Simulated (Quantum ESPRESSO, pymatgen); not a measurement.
# How much do settings move the PBE cell of LaB6?

A determination of LaB6 (Kristallografiya 31 803 1986; from the Crystallography Open Database) has the symmetry Pm-3m by its coordinates and, in the standard setting, a = 4.1570 Å; the temperature isn't stated. No second independent entry passed a screen for date, conditions and known doubts. An edge of 4.157 Å at 300 K is reported in arxiv:2008.00057. The calculations give a static lattice, without the thermal and zero-point expansion that the measured cell holds, so a cell somewhat smaller than measured can be the better one. Before PBE is judged against this, how far do numerical settings move its result?

Main program and level: Quantum ESPRESSO 7.5; plane-wave DFT, scalar-relativistic, without spin-orbit coupling; levels PBE, program as each step says.

## Step 1: Set-up

The structure is cubic, space group Pm-3m (No. 221). The conventional cell has a = 4.157 Å, b = 4.157 Å, c = 4.157 Å, α = 90.00°, β = 90.00°, γ = 90.00°. Nearest to La lie 24 B at 3.05 Å. B has 6 B at 1.65 to 2.51 Å and 4 La at 3.05 Å nearest. Farther neighbours are not listed.

Coordinates:

```cif
data_structure
_symmetry_space_group_name_H-M 'P 1'
_symmetry_Int_Tables_number 1
_cell_length_a 4.1571
_cell_length_b 4.1571
_cell_length_c 4.1571
_cell_angle_alpha 90.000
_cell_angle_beta 90.000
_cell_angle_gamma 90.000
_cell_volume 71.84
loop_
_atom_site_label
_atom_site_type_symbol
_atom_site_fract_x
_atom_site_fract_y
_atom_site_fract_z
_atom_site_occupancy
La1 La 0.00000 0.00000 0.00000 1
B2 B 0.19853 0.50000 0.50000 1
B3 B 0.50000 0.19853 0.50000 1
B4 B 0.80147 0.50000 0.50000 1
B5 B 0.50000 0.80147 0.50000 1
B6 B 0.50000 0.50000 0.19853 1
B7 B 0.50000 0.50000 0.80147 1
```

## Step 2: PBE, the base run (Quantum ESPRESSO, GBRV 1.5 ultrasoft)

PBE is the base level; it sets the cell against which the other runs are read. The cutoff is 544 eV.

Input file pw.in:

```
&control
  calculation = 'vc-relax'
  pseudo_dir = './'
  outdir = './tmp'
  disk_io = 'none'
  tstress = .true.
  tprnfor = .true.
  forc_conv_thr = 3.89e-04
  etot_conv_thr = 1.0e-4
  nstep = 60
/
&system
  ibrav = 0
  nat = 7
  ntyp = 2
  ecutwfc = 40
  ecutrho = 240
  occupations = 'smearing'
  smearing = 'fd'
  degauss = 0.00367
/
&electrons
  conv_thr = 3.5e-08
  mixing_beta = 0.4
  electron_maxstep = 120
/
&ions
/
&cell
  press_conv_thr = 0.15
/
ATOMIC_SPECIES
  La 138.905 la_pbe_v1.uspp.F.UPF
  B 10.810 b_pbe_v1.4.uspp.F.UPF
CELL_PARAMETERS angstrom
  4.15706000 0.00000000 0.00000000
  0.00000000 4.15706000 0.00000000
  0.00000000 0.00000000 4.15706000
ATOMIC_POSITIONS crystal
  La 0.00000000 0.00000000 0.00000000
  B 0.19853000 0.50000000 0.50000000
  B 0.50000000 0.19853000 0.50000000
  B 0.80147000 0.50000000 0.50000000
  B 0.50000000 0.80147000 0.50000000
  B 0.50000000 0.50000000 0.19853000
  B 0.50000000 0.50000000 0.80147000
K_POINTS automatic
  8 8 8 0 0 0
```

The run is started by

```
$ OMP_NUM_THREADS=1 mpirun -n 4 pw.x -nk 4 -in pw.in > pw.x.log
```

What it wrote:

```text
Program PWSCF v.7.5 starts

     This program is part of the open-source Quantum ESPRESSO suite
     for quantum simulation of materials; please cite
         "P. Giannozzi et al., J. Phys.:Condens. Matter 21 395502 (2009);
         "P. Giannozzi et al., J. Phys.:Condens. Matter 29 465901 (2017);
         "P. Giannozzi et al., J. Chem. Phys. 152 154105 (2020);
          URL
     in publications or presentations arising from this work. More details at

     Parallel version (MPI & OpenMP), running on       4 processor cores
     Number of MPI processes:                 4
     Threads/MPI process:                     1

     MPI processes distributed on     1 nodes
     149336 MiB available memory on the printing compute node when the environment starts

     Current dimensions of program PWSCF are:
     Max number of different atomic species (ntypx) = 10
     Max number of k-points (npk) =  40000
     Max angular momentum in pseudopotentials (lmaxx) =  4
     Message from routine setup:
     using ibrav=0 with symmetry is DISCOURAGED, use correct ibrav instead

     K-points division:     npool     =       4
     Subspace diagonalization in iterative solution of the eigenvalue problem:
     a serial algorithm will be used

     G-vector sticks info
     --------------------
     sticks:   dense  smooth     PW     G-vecs:    dense   smooth      PW
     Sum        1185     793    241                30551    16663    2801

     Using Slab Decomposition

     bravais-lattice index     =            0
     lattice parameter (alat)  =       7.8557  a.u.
     unit-cell volume          =     484.7920 (a.u.)^3
     number of atoms/cell      =            7
     number of atomic types    =            2
     number of electrons       =        29.00
     number of Kohn-Sham states=           19
     kinetic-energy cutoff     =      40.0000  Ry
     charge density cutoff     =     240.0000  Ry
     scf convergence threshold =      3.5E-08
     mixing beta               =       0.4000
     number of iterations used =            8  plain     mixing
     energy convergence thresh.=      1.0E-04
     force convergence thresh. =      3.9E-04
     press convergence thresh. =      1.5E-01
     Exchange-correlation=  SLA  PW   PBX  PBC
                           (   1   4   3   4   0   0   0)
     nstep                     =           60

     celldm(1)=   7.855705  celldm(2)=   0.000000  celldm(3)=   0.000000
     celldm(4)=   0.000000  celldm(5)=   0.000000  celldm(6)=   0.000000

     crystal axes: (cart. coord. in units of alat)
               a(1) = (   1.000000   0.000000   0.000000 )
               a(2) = (   0.000000   1.000000   0.000000 )
               a(3) = (   0.000000   0.000000   1.000000 )

     reciprocal axes: (cart. coord. in units 2 pi/alat)
               b(1) = (  1.000000  0.000000  0.000000 )
               b(2) = (  0.000000  1.000000  0.000000 )
               b(3) = (  0.000000  0.000000  1.000000 )

     PseudoPot. # 1 for La read from file:
     ./la_pbe_v1.uspp.F.UPF
     Pseudo is Ultrasoft + core correction, Zval = 11.0
     Generated by new atomic code, or converted to UPF format
     Using radial grid of  995 points,  8 beta functions with:
                l(1) =   0
                l(2) =   0
                l(3) =   1
                l(4) =   1
                l(5) =   2
                l(6) =   2
                l(7) =   3
                l(8) =   3
     Q(r) pseudized with  8 coefficients,  rinner =    1.700   1.700   1.700
                                                       1.700   1.700   1.700
                                                       1.700

     PseudoPot. # 2 for B  read from file:
     ./b_pbe_v1.4.uspp.F.UPF
     Pseudo is Ultrasoft + core correction, Zval =  3.0
     Generated by new atomic code, or converted to UPF format
     Using radial grid of  781 points,  4 beta functions with:
                l(1) =   0
                l(2) =   0
[...]
Q(r) pseudized with  8 coefficients,  rinner =    1.100   1.100   1.100

     atomic species   valence    mass     pseudopotential
     La               11.00   138.90500     La( 1.00)
     B                 3.00    10.81000     B ( 1.00)

     48 Sym. Ops., with inversion, found

   Cartesian axes

     site n.     atom                  positions (alat units)
         1        La     tau(   1) = (   0.0000000   0.0000000   0.0000000  )
         2        B      tau(   2) = (   0.1985300   0.5000000   0.5000000  )
         3        B      tau(   3) = (   0.5000000   0.1985300   0.5000000  )
         4        B      tau(   4) = (   0.8014700   0.5000000   0.5000000  )
         5        B      tau(   5) = (   0.5000000   0.8014700   0.5000000  )
         6        B      tau(   6) = (   0.5000000   0.5000000   0.1985300  )
         7        B      tau(   7) = (   0.5000000   0.5000000   0.8014700  )

     number of k points=    35  Fermi-Dirac smearing, width (Ry)=  0.0037
     [... k-point list left out ...]

     Dense  grid:    30551 G-vectors     FFT dimensions: (  40,  40,  40)

     Smooth grid:    16663 G-vectors     FFT dimensions: (  32,  32,  32)

     Estimated max dynamical RAM per process >     106.40 MB

     Estimated total dynamical RAM >     403.21 MB

[...]
l(8) =   3
     Q(r) pseudized with  8 coefficients,  rinner =    1.700   1.700   1.700
                                                       1.700   1.700   1.700
                                                       1.700

     PseudoPot. # 2 for B  read from file:
     ./b_pbe_v1.4.uspp.F.UPF
     Pseudo is Ultrasoft + core correction, Zval =  3.0
     Generated by new atomic code, or converted to UPF format
     Using radial grid of  781 points,  4 beta functions with:
                l(1) =   0
                l(2) =   0
                l(3) =   1
                l(4) =   1
     Q(r) pseudized with  8 coefficients,  rinner =    1.100   1.100   1.100

     atomic species   valence    mass     pseudopotential
     La               11.00   138.90500     La( 1.00)
     B                 3.00    10.81000     B ( 1.00)

     48 Sym. Ops., with inversion, found

   Cartesian axes

     site n.     atom                  positions (alat units)
         1        La     tau(   1) = (   0.0000000   0.0000000   0.0000000  )
         2        B      tau(   2) = (   0.1996213   0.4994974   0.4994974  )
         3        B      tau(   3) = (   0.4994974   0.1996213   0.4994974  )
         4        B      tau(   4) = (   0.7993734   0.4994974   0.4994974  )
         5        B      tau(   5) = (   0.4994974   0.7993734   0.4994974  )
         6        B      tau(   6) = (   0.4994974   0.4994974   0.1996213  )
         7        B      tau(   7) = (   0.4994974   0.4994974   0.7993734  )

     number of k points=    35  Fermi-Dirac smearing, width (Ry)=  0.0037
     [... k-point list left out ...]

     Dense  grid:    30551 G-vectors     FFT dimensions: (  40,  40,  40)

     Smooth grid:    16519 G-vectors     FFT dimensions: (  32,  32,  32)

     Estimated max dynamical RAM per process >     106.84 MB

     Estimated total dynamical RAM >     404.97 MB

     Initial potential from superposition of free atoms

     starting charge      28.9662, renormalised to      29.0000

[...]
Starting wfcs are   44 randomized atomic wfcs

[...]
per-process dynamical memory:    43.0 Mb

     Self-consistent Calculation

[...]
c_bands:  2 eigenvalues not converged
     c_bands:  1 eigenvalues not converged
     c_bands:  1 eigenvalues not converged
     c_bands:  2 eigenvalues not converged
     c_bands:  2 eigenvalues not converged
     c_bands:  1 eigenvalues not converged
[...]
c_bands:  1 eigenvalues not converged
     c_bands:  1 eigenvalues not converged
[...]
total energy              =    -141.21680162 Ry
[...]
iteration #  8     ecut=    40.00 Ry     beta= 0.40
     Davidson diagonalization with overlap
     ethr =  2.27E-09,  avg # of iterations =  6.7

[...]
total cpu time spent up to now is       34.0 secs

     total energy              =    -141.21680281 Ry
     estimated scf accuracy    <       0.00000828 Ry

     iteration #  9     ecut=    40.00 Ry     beta= 0.40
     Davidson diagonalization with overlap
     ethr =  2.27E-09,  avg # of iterations =  5.2

[...]
total cpu time spent up to now is       34.9 secs

     total energy              =    -141.21680435 Ry
     estimated scf accuracy    <       0.00000004 Ry

     iteration # 10     ecut=    40.00 Ry     beta= 0.40
     Davidson diagonalization with overlap
     ethr =  1.48E-10,  avg # of iterations =  4.0

     negative rho (up, down):  4.345E-02 0.000E+00

     total cpu time spent up to now is       35.6 secs

     total energy              =    -141.21680437 Ry
     estimated scf accuracy    <          4.4E-09 Ry

     iteration # 11     ecut=    40.00 Ry     beta= 0.40
     Davidson diagonalization with overlap
     ethr =  1.53E-11,  avg # of iterations =  4.1

     negative rho (up, down):  4.345E-02 0.000E+00

     total cpu time spent up to now is       36.3 secs

     total energy              =    -141.21680437 Ry
     estimated scf accuracy    <       0.00000001 Ry

     iteration # 12     ecut=    40.00 Ry     beta= 0.40
     Davidson diagonalization with overlap
     ethr =  1.53E-11,  avg # of iterations =  2.9

     negative rho (up, down):  4.345E-02 0.000E+00

     total cpu time spent up to now is       37.0 secs

     End of self-consistent calculation
     [... eigenvalues left out ...]
     the Fermi energy is    12.2159 ev

!    total energy              =    -141.21680437 Ry
     estimated scf accuracy    <          1.4E-09 Ry
     smearing contrib. (-TS)   =      -0.00045735 Ry
     internal energy E=F+TS    =    -141.21634702 Ry

     The total energy is F=E-TS. E is the sum of the following terms:
     one-electron contribution =      17.65238565 Ry
     hartree contribution      =       8.27679919 Ry
     xc contribution           =     -67.49083770 Ry
     ewald contribution        =     -99.65469415 Ry

     convergence has been achieved in  12 iterations

     negative rho (up, down):  4.345E-02 0.000E+00

     Forces acting on atoms (cartesian axes, Ry/au):

[...]
atom    3 type  2   force =     0.00000000    0.00000217   -0.00000000
     atom    4 type  2   force =    -0.00000217   -0.00000000    0.00000000
     atom    5 type  2   force =     0.00000000   -0.00000217    0.00000000
     atom    6 type  2   force =     0.00000000    0.00000000    0.00000217
     atom    7 type  2   force =     0.00000000    0.00000000   -0.00000217

     Total force =     0.000005     Total SCF correction =     0.000033
     SCF correction compared to forces is large: reduce conv_thr to get better values

     Computing stress (Cartesian axis) and pressure

     negative rho (up, down):  4.345E-02 0.000E+00
          total   stress  (Ry/bohr**3)                   (kbar)     P=       -0.12
  -0.00000082   0.00000000   0.00000000           -0.12        0.00        0.00
   0.00000000  -0.00000082   0.00000000            0.00       -0.12        0.00
   0.00000000   0.00000000  -0.00000082            0.00        0.00       -0.12

     Message from routine punch:
     Nothing written, as per user request (disk_io='none')

     [... timings left out ...]
=------------------------------------------------------------------------------=
   JOB DONE.
=------------------------------------------------------------------------------=
```

Wall time 39 s (4 MPI ranks of Arm Neoverse V1, shared host); peak memory 0.53 GiB; 2.6 min of CPU time.

Relaxation path:

```tsv
step	energy less that of the first step (eV)	largest force (eV/Å)	volume (Å³)
1	0.0000	0.3428	71.84
2	-0.0055	0.1074	71.56
3	-0.0061	0.0004	71.62
4	-0.0060	0.0001	71.62
```

```tsv
conventional cell, symmetrised	before	after	change
a (Å)	4.157	4.153	-0.1 %
b (Å)	4.157	4.153	-0.1 %
c (Å)	4.157	4.153	-0.1 %
volume (Å³/atom)	10.26	10.23	-0.3 %
```

Final coordinates:

```cif
data_structure
_symmetry_space_group_name_H-M 'P 1'
_symmetry_Int_Tables_number 1
_cell_length_a 4.1529
_cell_length_b 4.1529
_cell_length_c 4.1529
_cell_angle_alpha 90.000
_cell_angle_beta 90.000
_cell_angle_gamma 90.000
_cell_volume 71.62
loop_
_atom_site_label
_atom_site_type_symbol
_atom_site_fract_x
_atom_site_fract_y
_atom_site_fract_z
_atom_site_occupancy
La1 La 0.00000 0.00000 0.00000 1
B2 B 0.19982 0.50000 0.50000 1
B3 B 0.50000 0.19982 0.50000 1
B4 B 0.80018 0.50000 0.50000 1
B5 B 0.50000 0.80018 0.50000 1
B6 B 0.50000 0.50000 0.19982 1
B7 B 0.50000 0.50000 0.80018 1
```

Quantum ESPRESSO ends a cell relaxation with one calculation on a basis chosen anew, whose energy isn't comparable with those of the walk. The program keeps the symmetry of the start, so no distortion to lower symmetry was tested.

Conventional cell: a = 4.1529 Å (-0.10 %); volume 10.232 Å³ an atom.

PBE: volume error -0.3 %.

## Step 3: PBE, cutoff 735 eV

This run takes the base input with another plane-wave cutoff, for wavefunctions and density alike. Stress converges more slowly with the basis than energy does, so cells feel a low cutoff first.

Changes to pw.in since step 2:

```diff
@@ -15,4 +15,4 @@
   ntyp = 2
-  ecutwfc = 40
-  ecutrho = 240
+  ecutwfc = 54
+  ecutrho = 324
   occupations = 'smearing'
```

What it wrote:

```text
[banner, memory and clock lines left out]
Program PWSCF v.7.5 starts

          URL

     Message from routine setup:
     using ibrav=0 with symmetry is DISCOURAGED, use correct ibrav instead

     G-vector sticks info

     bravais-lattice index     =            0
     lattice parameter (alat)  =       7.8557  a.u.
     unit-cell volume          =     484.7920 (a.u.)^3
     number of atoms/cell      =            7
[...]
Computing stress (Cartesian axis) and pressure

     negative rho (up, down):  4.218E-02 0.000E+00
          total   stress  (Ry/bohr**3)                   (kbar)     P=       -0.01
[...]
0.00000000  -0.00000009   0.00000000            0.00       -0.01        0.00
   0.00000000   0.00000000  -0.00000009            0.00        0.00       -0.01

     Message from routine punch:
     Nothing written, as per user request (disk_io='none')

     [... timings left out ...]
[key lines of the parts left out:]
!    total energy              =    -141.21771784 Ry
the Fermi energy is    12.2263 ev
convergence has been achieved in  13 iterations
```

Run time: 78 s. Hardware: 4 MPI ranks; peak memory 0.72 GiB.

Conventional cell: a = 4.1517 Å (-0.13 %); volume 10.223 Å³ an atom.

PBE, cutoff 735 eV: volume error -0.4 %, against -0.3 % for PBE; the edges move by 0.03 % at most.

## Step 4: PBE, k-mesh 6×6×6

This run takes the base input with another k-mesh, to see whether the cell has converged in Brillouin-zone sampling.

Changes to pw.in since step 3:

```diff
@@ -15,4 +15,4 @@
   ntyp = 2
-  ecutwfc = 54
-  ecutrho = 324
+  ecutwfc = 40
+  ecutrho = 240
   occupations = 'smearing'
@@ -47,2 +47,2 @@
 K_POINTS automatic
-  8 8 8 0 0 0
+  6 6 6 0 0 0
```

What it wrote:

```text
[banner, memory and clock lines left out]
Program PWSCF v.7.5 starts

          URL

     Message from routine setup:
     using ibrav=0 with symmetry is DISCOURAGED, use correct ibrav instead

     G-vector sticks info

     bravais-lattice index     =            0
     lattice parameter (alat)  =       7.8557  a.u.
     unit-cell volume          =     484.7920 (a.u.)^3
     number of atoms/cell      =            7
[...]
Computing stress (Cartesian axis) and pressure

     negative rho (up, down):  4.301E-02 0.000E+00
          total   stress  (Ry/bohr**3)                   (kbar)     P=       -0.09
[...]
0.00000000  -0.00000062   0.00000000            0.00       -0.09        0.00
   0.00000000   0.00000000  -0.00000062            0.00        0.00       -0.09

     Message from routine punch:
     Nothing written, as per user request (disk_io='none')

     [... timings left out ...]
[key lines of the parts left out:]
!    total energy              =    -141.21594988 Ry
the Fermi energy is    12.2902 ev
convergence has been achieved in  14 iterations
```

Run time: 29 s. Hardware: 4 MPI ranks; peak memory 0.56 GiB.

Conventional cell: a = 4.1531 Å (-0.10 %); volume 10.233 Å³ an atom.

PBE, k-mesh 6×6×6: volume error -0.3 %, against -0.3 % for PBE; the edges move by 0.00 % at most.

[end of part 1 of 2]

[Logs are printed without paths, hosts, clocks, repeated set-up lines and the standing remarks that a program may print on its own settings, such as how far it seeks lower states.]

[Hosts, paths, dates, database ids (printed as entryN), source tags and the programs' standing remarks are cut or masked in the printed files.]

[Quantum ESPRESSO's closing line is left out.]
